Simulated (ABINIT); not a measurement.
# PbS (Galena): a self-consistent loop beyond G0W0, cycle by cycle

Wanted: G0W0 and self-consistent gaps of PbS (Galena), with the cost of the cycles.

Method: PBE and many-body steps on it, plane waves, in ABINIT 10.8.3.

The database entry behind the starting cell differs from later determinations by our own check (about 0.1 % short), so it need not match the best structure at ambient conditions.

### 1. Starting point

It takes space group Fm-3m (No. 225, cubic). Conventional cell: a = 5.931 Å, b = 5.931 Å, c = 5.931 Å, α = 90.00°, β = 90.00°, γ = 90.00°. Nearest to Pb lie 6 S at 2.97 Å. Nearest to S lie 6 Pb at 2.97 Å. Farther neighbours and most contacts between anions are not listed.

The cell and positions come from the Crystallography Open Database and are kept as given unless a step says otherwise. Spin-orbit coupling is left out unless a step names it.

### 2. Empty states on the mesh, 4×4×4 mesh, 158 bands

This step: ABINIT 10.8.3; DFT, PBE, plane waves, norm-conserving pseudopotentials.

The sums over transitions need many empty states on a uniform mesh; this step solves for them.

File run.abi:

```
acell 3*1.0 Angstrom
rprim 
  0.000000000000 2.965750000000 2.965750000000
  2.965750000000 -0.000000000000 2.965750000000
  2.965750000000 2.965750000000 0.000000000000
ntypat 2
znucl 82 16
natom 2
typat 1 2
xred 
  0.000000000000 0.000000000000 0.000000000000
  0.500000000000 0.500000000000 0.500000000000
pp_dirpath "pseudos"
pseudos "Pb.upf, S.upf"
ecut 32
ngkpt 4 4 4
nshiftk 1
shiftk 0 0 0
kptopt 1
chksymbreak 0
irdden 1
istwfk *1
nband 158
prtvol 0
optdriver 6
gwr_task "HDIAGO"
paral_kgb 0
occopt 1
indata_prefix "in"
outdata_prefix "out"
tmpdata_prefix "tmp"
```

Command:

```sh
> OMP_NUM_THREADS=1 mpirun -n 4 abinit run.abi > log
```

Log:

```text
.Version 10.8.3 of ABINIT. v10.8.2 released Aug 2026.

 Symmetries : space group Fm -3 m (#225); Bravais cF (face-center cubic)
[... echo of the input left out ...]
== DATASET  1 ==================================================================
-   mpi_nproc: 4, omp_nthreads: 1 (-1 if OMP is not activated)

--- !DatasetInfo
iteration_state: {dtset: 1, }
dimensions: {natom: 2, nkpt: 8, mband: 158, nsppol: 1, nspinor: 1, nspden: 1, mpw: 3071, }
cutoff_energies: {ecut:  32.0, pawecutdg:  -1.0, }
[...]
Direct band gap semiconductor
 Fundamental gap:     0.362 (eV)
   VBM:     7.111 (eV) at k: [ 5.0000E-01,  0.0000E+00,  0.0000E+00]
   CBM:     7.473 (eV) at k: [ 5.0000E-01,  0.0000E+00,  0.0000E+00]
 Direct gap:         0.362 (eV) at k: [ 5.0000E-01,  0.0000E+00,  0.0000E+00]

== END DATASET(S) ==============================================================
================================================================================

 -outvars: echo values of variables after computation  --------
           etotal      0.0000000000E+00
            nband         158
             nkpt           8
          spgroup         225
 [... the other variables as echoed above ...]

 Calculation completed.
```

Wall time 51 s (4 MPI ranks of Arm Neoverse V1, shared host); peak memory 2.2 GiB; 3.4 min of CPU time.

Numbers from this step:

| Item | Value |
| --- | --- |
| gap | 0.3621 eV |
| k of the valence top | 0.5, 0, 0 |
| k of the conduction bottom | 0.5, 0, 0 |
| least direct gap | 0.3621 eV |
| k points computed | 8 |
| lowest point of the top converged band, above the valence top | 97.3208 eV |

On this mesh the gap is 0.362 eV.

The density comes from a self-consistent run that is not shown.

### 3. Screening, 4×4×4 mesh, 150 bands, screening to 163.3 eV

The RPA dielectric matrix is built and inverted for each q.

This step: RPA screening on PBE, plane waves, norm-conserving pseudopotentials.

Edit run.abi of step 2 so:

```diff
@@ -20,10 +20,11 @@
 chksymbreak 0
-irdden 1
 istwfk *1
-nband 158
-prtvol 0
-optdriver 6
-gwr_task "HDIAGO"
-paral_kgb 0
 occopt 1
+irdwfk 1
+optdriver 3
+nband 150
+ecuteps 6
+inclvkb 2
+awtr 1
+symchi 1
 indata_prefix "in"
```

Log:

```text
.Version 10.8.3 of ABINIT. v10.8.2 released Aug 2026.

 Symmetries : space group Fm -3 m (#225); Bravais cF (face-center cubic)
[... echo of the input left out ...]
== DATASET  1 ==================================================================
-   mpi_nproc: 4, omp_nthreads: 1 (-1 if OMP is not activated)

--- !DatasetInfo
iteration_state: {dtset: 1, }
dimensions: {natom: 2, nkpt: 8, mband: 150, nsppol: 1, nspinor: 1, nspden: 1, mpw: 3071, }
cutoff_energies: {ecut:  32.0, pawecutdg:  -1.0, }
electrons: {nelect:   2.80000000E+01, charge:   0.00000000E+00, occopt:   1.00000000E+00, tsmear:   1.00000000E-02, }

 SCREENING: Calculation of the susceptibility and dielectric matrices

 Based on a program developped by R.W. Godby, V. Olevano, G. Onida, and L. Reining.
 Incorporated in ABINIT by V. Olevano, G.-M. Rignanese, and M. Torrent.
.Using double precision arithmetic ; gwpc =  8

[... cell and pseudopotentials left out ...]
--------------------------------------------------------------------------------

 ==== K-mesh for the wavefunctions ====
 Number of points in the irreducible wedge :     8
[... list of points left out ...]
 Together with 48 symmetry operations and time-reversal symmetry
 yields    64 points in the full Brillouin Zone.

 ==== Q-mesh for the screening function ====
 Number of points in the irreducible wedge :     8
[... list of points left out ...]
 Together with 48 symmetry operations and time-reversal symmetry
 yields    64 points in the full Brillouin Zone.

 setmesh: FFT mesh size selected  =    30x   30x   30
          total number of points  =        27000

 vcoul_init : cutoff-mode = AUXILIARY_FUNCTION
 q-points for optical limit:   1
     1)      0.000010    0.000020    0.000030

- screening: taking advantage of time-reversal symmetry
- Maximum band index for partially occupied states nbvw = 14
- Remaining bands to be divided among processors   nbcw = 136
- Number of bands treated by each node ~34

 Number of electrons calculated from density =   28.0000; Expected =   28.0000
 average of density, n =  0.079529
 r_s =    1.4425
 omega_plasma =   27.2032 [eV]

 calculating chi0 at frequencies [eV] :
  1    0.000000E+00    0.000000E+00
  2    0.000000E+00    2.720317E+01

--------------------------------------------------------------------------------
  q-point number  1        q = ( 0.000000, 0.000000, 0.000000) [r.l.u.]
--------------------------------------------------------------------------------
[... chi0 elements left out ...]
 For q-point:  0.000010 0.000020 0.000030
  dielectric constant =  71.2240
  dielectric constant without local fields =  77.8863

  Average fulfillment of the sum rule on Im[epsilon] for q-point    1 :     80.48  [%]
[... wings left out ...]
  q-point number  2        q = ( 0.250000, 0.000000, 0.000000) [r.l.u.]
--------------------------------------------------------------------------------
[... chi0 elements left out ...]
  Average fulfillment of the sum rule on Im[epsilon] for q-point    2 :     90.61  [%]

 [... 6 further q-points ...]
```

Run time: 55 s. Hardware: 4 MPI ranks; peak memory 1.1 GiB; 3.6 min of CPU time.

Numbers from this step:

* ε∞ with local fields, on this mesh, along the program's q direction: 71.22
* the same without local fields: 77.89
* plasma frequency: 27.20 eV
* plane waves in the screening matrix: 259

Local fields lower ε∞ by 9 %. On a Γ-centred mesh this coarse the value itself is usually too large, while a short band sum pulls it down.

### 4. G0W0

The self-energy is evaluated for the states that the input lists, and the levels follow from it, in one-shot runs by the linearised quasiparticle equation.

This step: G0W0 on PBE, plane waves, norm-conserving pseudopotentials.

Edit run.abi of step 3 so:

```diff
@@ -23,8 +23,17 @@
 irdwfk 1
-optdriver 3
+optdriver 4
 nband 150
+gwcalctyp 0
+ecutsigx 32
+symsigma 1
+nkptgw 2
+kptgw 
+  0.5000000000 0.0000000000 0.0000000000
+  0.0000000000 0.0000000000 0.0000000000
+bdgw 
+  12 17
+  12 17
 ecuteps 6
-inclvkb 2
-awtr 1
-symchi 1
+irdscr 1
+ppmodel 1
 indata_prefix "in"
```

Log:

```text
.Version 10.8.3 of ABINIT. v10.8.2 released Aug 2026.

 Symmetries : space group Fm -3 m (#225); Bravais cF (face-center cubic)
[... echo of the input left out ...]
== DATASET  1 ==================================================================
-   mpi_nproc: 4, omp_nthreads: 1 (-1 if OMP is not activated)

--- !DatasetInfo
iteration_state: {dtset: 1, }
dimensions: {natom: 2, nkpt: 8, mband: 150, nsppol: 1, nspinor: 1, nspden: 1, mpw: 3071, }
cutoff_energies: {ecut:  32.0, pawecutdg:  -1.0, }
electrons: {nelect:   2.80000000E+01, charge:   0.00000000E+00, occopt:   1.00000000E+00, tsmear:   1.00000000E-02, }

 SIGMA: Calculation of the GW corrections

 Based on a program developped by R.W. Godby, V. Olevano, G. Onida, and L. Reining.
 Incorporated in ABINIT by V. Olevano, G.-M. Rignanese, and M. Torrent.
.Using double precision arithmetic ; gwpc =  8

[... cell and pseudopotentials left out ...]
--------------------------------------------------------------------------------

 ==== K-mesh for the wavefunctions ====
 Number of points in the irreducible wedge :     8
[... list of points left out ...]
 Together with 48 symmetry operations and time-reversal symmetry
 yields    64 points in the full Brillouin Zone.

 ==== Q-mesh for screening function ====
 Number of points in the irreducible wedge :     8
[... list of points left out ...]
 Together with 48 symmetry operations and time-reversal symmetry
 yields    64 points in the full Brillouin Zone.

 vcoul_init : cutoff-mode = AUXILIARY_FUNCTION
 q-points for optical limit:   1
     1)      0.000010    0.000020    0.000030
 setmesh: FFT mesh size selected  =    45x   45x   45
          total number of points  =        91125

 Number of electrons calculated from density =   28.0000; Expected =   28.0000
 average of density, n =  0.079529
 r_s =    1.4425
 omega_plasma =   27.2032 [eV]

 === KS Band Gaps ===
  >>>> For spin  1
   Minimum direct gap =   0.3621 [eV], located at k-point      :   0.5000  0.0000  0.0000
   Fundamental gap    =   0.3621 [eV], Top of valence bands at :   0.5000  0.0000  0.0000
                                       Bottom of conduction at :   0.5000  0.0000  0.0000
 SIGMA fundamental parameters:
 PLASMON POLE MODEL  1
 number of plane-waves for SigmaX                 3071
 number of plane-waves for SigmaC and W            259
 number of plane-waves for wavefunctions          3071
 number of bands                                   150
 number of independent spin polarizations            1
 number of spinorial components                      1
 number of k-points in IBZ                           8
 number of q-points in IBZ                           8
 number of symmetry operations                      48
 number of k-points in BZ                           64
 number of q-points in BZ                           64
 number of frequencies for dSigma/dE                 9
 frequency step for dSigma/dE [eV]                0.25
 number of omega for Sigma on real axis              0
 max omega for Sigma on real axis  [eV]           0.00
 zcut for avoiding poles [eV]                     0.10

 EPSILON^-1 parameters (SCR file):
 dimension of the eps^-1 matrix on file            259
 dimension of the eps^-1 matrix used               259
 number of plane-waves for wavefunctions          3071
 number of bands                                   150
 number of q-points in IBZ                           8
 number of frequencies                               2
 number of real frequencies                          1
 number of imag frequencies                          1

 matrix elements of self-energy operator (all in [eV])

 Perturbative Calculation

--- !SelfEnergy_ee
iteration_state: {dtset: 1, }
kpoint     : [   0.500,    0.000,    0.000, ]
spin       : 1
KS_gap     :    0.362
QP_gap     :    0.587
Delta_QP_KS:    0.225
data: !SigmaeeData |
     Band     E0 <VxcDFT>   SigX SigC(E0)      Z dSigC/dE  Sig(E)    E-E0       E
       12   5.324 -13.032 -15.902   2.068   0.766  -0.306 -13.646  -0.614   4.710
       13   5.324 -13.032 -15.902   2.068   0.766  -0.306 -13.646  -0.614   4.710
       14   7.111 -13.948 -15.279   0.842   0.782  -0.278 -14.330  -0.383   6.728
       15   7.473  -9.983  -6.606  -3.573   0.806  -0.240 -10.141  -0.158   7.316
       16   9.069 -10.961  -7.215  -3.722   0.806  -0.240 -10.941   0.020   9.089
       17   9.069 -10.961  -7.215  -3.722   0.806  -0.240 -10.941   0.020   9.089

--- !SelfEnergy_ee
iteration_state: {dtset: 1, }
kpoint     : [   0.000,    0.000,    0.000, ]
spin       : 1
KS_gap     :    7.387
QP_gap     :    8.165
Delta_QP_KS:    0.779
data: !SigmaeeData |
     Band     E0 <VxcDFT>   SigX SigC(E0)      Z dSigC/dE  Sig(E)    E-E0       E
[...]
15  12.321 -12.025  -7.002  -4.810   0.785  -0.274 -11.858   0.168  12.489
       16  12.321 -12.025  -7.002  -4.810   0.785  -0.274 -11.858   0.168  12.489
       17  12.321 -12.025  -7.002  -4.810   0.785  -0.274 -11.858   0.168  12.489

== END DATASET(S) ==============================================================
================================================================================

 -outvars: echo values of variables after computation  --------
           etotal      0.0000000000E+00
            nband         150
             nkpt           8
          spgroup         225
 [... the other variables as echoed above ...]

 Calculation completed.
```

Elapsed: 20 s, on 4 MPI ranks; peak memory 1.1 GiB; 78 s of CPU time.

This step gave:

```
G0W0 gap on the points computed              : 0.5880 eV
starting gap on the mesh                     : 0.3621 eV
k of the valence top                         : 0.5, 0, 0
k of the conduction bottom                   : 0.5, 0, 0
Z at the valence top                         : 0.782
Z at the conduction bottom                   : 0.806
least direct G0W0 gap on the computed points : 0.5880 eV
```

The gap on the mesh goes from 0.36 eV to 0.59 eV, a correction of +0.23 eV.

### 5. evGW0, cycle 1

This step: evGW0 on PBE, plane waves, norm-conserving pseudopotentials.

Edit run.abi of step 4 so:

```diff
@@ -25,12 +25,24 @@
 nband 150
-gwcalctyp 0
+gwcalctyp 10
 ecutsigx 32
 symsigma 1
-nkptgw 2
+nkptgw 8
 kptgw 
+  0.0000000000 0.0000000000 0.0000000000
+  0.2500000000 0.0000000000 0.0000000000
   0.5000000000 0.0000000000 0.0000000000
-  0.0000000000 0.0000000000 0.0000000000
+  0.2500000000 0.2500000000 0.0000000000
+  0.5000000000 0.2500000000 0.0000000000
+  -0.2500000000 0.2500000000 0.0000000000
+  0.5000000000 0.5000000000 0.0000000000
+  -0.2500000000 0.5000000000 0.2500000000
 bdgw 
-  12 17
-  12 17
+  11 21
+  11 21
+  11 21
+  11 21
+  11 21
+  11 21
+  11 21
+  11 21
 ecuteps 6
```

Log:

```text
.Version 10.8.3 of ABINIT. v10.8.2 released Aug 2026.

 Symmetries : space group Fm -3 m (#225); Bravais cF (face-center cubic)
[... echo of the input left out ...]
== DATASET  1 ==================================================================
-   mpi_nproc: 4, omp_nthreads: 1 (-1 if OMP is not activated)

--- !DatasetInfo
iteration_state: {dtset: 1, }
dimensions: {natom: 2, nkpt: 8, mband: 150, nsppol: 1, nspinor: 1, nspden: 1, mpw: 3071, }
cutoff_energies: {ecut:  32.0, pawecutdg:  -1.0, }
electrons: {nelect:   2.80000000E+01, charge:   0.00000000E+00, occopt:   1.00000000E+00, tsmear:   1.00000000E-02, }

 SIGMA: Calculation of the GW corrections

 Based on a program developped by R.W. Godby, V. Olevano, G. Onida, and L. Reining.
 Incorporated in ABINIT by V. Olevano, G.-M. Rignanese, and M. Torrent.
.Using double precision arithmetic ; gwpc =  8

[... cell and pseudopotentials left out ...]
--------------------------------------------------------------------------------

 ==== K-mesh for the wavefunctions ====
 Number of points in the irreducible wedge :     8
[... list of points left out ...]
 Together with 48 symmetry operations and time-reversal symmetry
 yields    64 points in the full Brillouin Zone.

 ==== Q-mesh for screening function ====
 Number of points in the irreducible wedge :     8
[... list of points left out ...]
 Together with 48 symmetry operations and time-reversal symmetry
 yields    64 points in the full Brillouin Zone.

 vcoul_init : cutoff-mode = AUXILIARY_FUNCTION
 q-points for optical limit:   1
     1)      0.000010    0.000020    0.000030
 setmesh: FFT mesh size selected  =    45x   45x   45
          total number of points  =        91125

 Number of electrons calculated from density =   28.0000; Expected =   28.0000
[...]
spin       : 1
KS_gap     :    7.301
QP_gap     :    7.753
Delta_QP_KS:    0.452
data: !SigmaeeData |
     Band     E_DFT   <VxcDFT>   E(N-1)  <Hhartree>   SigX  SigC[E(N-1)]    Z     dSigC/dE  Sig[E(N)]  DeltaE  E(N)_pert E(N)_diago
[...]
--- !SelfEnergy_ee
iteration_state: {dtset: 1, }
kpoint     : [  -0.250,    0.500,    0.250, ]
spin       : 1
KS_gap     :    3.217
QP_gap     :    3.761
Delta_QP_KS:    0.544
data: !SigmaeeData |
     Band     E_DFT   <VxcDFT>   E(N-1)  <Hhartree>   SigX  SigC[E(N-1)]    Z     dSigC/dE  Sig[E(N)]  DeltaE  E(N)_pert E(N)_diago
[...]
20    19.018   -11.460    19.018    30.478    -5.250    -6.129     0.754    -0.326   -11.399     0.062    19.079    19.099
       21    19.196   -10.773    19.196    29.969    -4.350    -6.235     0.756    -0.322   -10.630     0.142    19.338    19.384

 New Fermi energy :        2.553989E-01 Ha ,    6.949757E+00 eV

 === QP Band Gaps ===
  >>>> For spin  1
   Minimum direct gap =   0.6558 [eV], located at k-point      :   0.5000  0.0000  0.0000
   Fundamental gap    =   0.6558 [eV], Top of valence bands at :   0.5000  0.0000  0.0000
                                       Bottom of conduction at :   0.5000  0.0000  0.0000

 writing QP data on file : out_QPS

 Convergence of QP corrections
 >>>>> For spin  1 <<<<<
.  kptgw no:  1; Maximum DeltaE = (   0.000   0.000) for band index:  4
.  kptgw no:  2; Maximum DeltaE = (  -0.611   0.000) for band index:  3
.  kptgw no:  3; Maximum DeltaE = (  -0.611   0.000) for band index:  1
[...]
.  kptgw no:  7; Maximum DeltaE = (  -0.613   0.000) for band index:  2
.  kptgw no:  8; Maximum DeltaE = (  -0.664   0.000) for band index:  2

== END DATASET(S) ==============================================================
================================================================================

 -outvars: echo values of variables after computation  --------
           etotal      0.0000000000E+00
            nband         150
             nkpt           8
          spgroup         225
 [... the other variables as echoed above ...]

 Calculation completed.
```

Elapsed: 3.8 min, on 4 MPI ranks; peak memory 1.4 GiB.

Numbers from this step:

```
quasiparticle gap on the mesh                         : 0.6560 eV
gap of the density functional on the mesh             : 0.3621 eV
k of the valence top                                  : 0.5, 0, 0
k of the conduction bottom                            : 0.5, 0, 0
Z at the valence top                                  : 0.782
Z at the conduction bottom                            : 0.806
least direct quasiparticle gap on the computed points : 0.6560 eV
```

Against G0W0 in ABINIT (4×4×4 mesh, 150 bands, screening to 163.3 eV, Godby-Needs plasmon pole), the gap moves by +0.068 eV. This first cycle still uses the starting levels; it takes the full correction, at all points of the mesh, and its linearised value is 0.588 eV.

### 6. evGW0, cycle 2

The corrected levels of the last cycle go back in.

Edit run.abi of step 5 so:

```diff
@@ -50,2 +50,3 @@
 ppmodel 1
+irdqps 1
 indata_prefix "in"
```

Log:

```text
.Version 10.8.3 of ABINIT. v10.8.2 released Aug 2026.

 Symmetries : space group Fm -3 m (#225); Bravais cF (face-center cubic)
[... echo of the input left out ...]
== DATASET  1 ==================================================================
-   mpi_nproc: 4, omp_nthreads: 1 (-1 if OMP is not activated)

--- !DatasetInfo
iteration_state: {dtset: 1, }
dimensions: {natom: 2, nkpt: 8, mband: 150, nsppol: 1, nspinor: 1, nspden: 1, mpw: 3071, }
cutoff_energies: {ecut:  32.0, pawecutdg:  -1.0, }
[...]
.  kptgw no:  3; Maximum DeltaE = (   0.056   0.000) for band index:  2
[...]
.  kptgw no:  7; Maximum DeltaE = (   0.056   0.000) for band index:  2
.  kptgw no:  8; Maximum DeltaE = (   0.063   0.000) for band index:  2

== END DATASET(S) ==============================================================
================================================================================

 -outvars: echo values of variables after computation  --------
           etotal      0.0000000000E+00
            nband         150
             nkpt           8
          spgroup         225
 [... the other variables as echoed above ...]

 Calculation completed.
```

The job ended after 3.8 min (4 MPI ranks; peak memory 1.4 GiB; 15 min of CPU time).

This step gave:

| Quantity | Value |
| --- | --- |
| quasiparticle gap on the mesh | 0.6300 eV |
| gap of the density functional on the mesh | 0.3621 eV |
| k of the valence top | 0.5, 0, 0 |
| k of the conduction bottom | 0.5, 0, 0 |
| least direct quasiparticle gap on the computed points | 0.6300 eV |

Against the cycle before, the gap moves by −0.026 eV.

(Part 1 of 2 ends here.)

[Paths, hosts, dates, memory and timing lines, banners, echoed tables and standing remarks are left out of the program output.]

[Logs are printed without paths, hosts, clocks, repeated set-up lines and the standing remarks that a program may print on its own settings, such as how far it seeks lower states.]

[Runs of the session that timed out or met a known fault of the program may be left out.]

[Hosts, paths, dates, database ids (printed as entryN), source tags and the programs' standing remarks are cut or masked in the printed files.]

[G0W0 gaps are taken among the corrected bands and points alone; a level outside them can change the order at an edge.]

[Where the unnamed code stands beside ABINIT at settings called matched, ABINIT's density can come from a denser mesh and the files from another edition; pairs whose starting gaps differed by over 0.03 eV were left out, so agreement reads better than it is.]
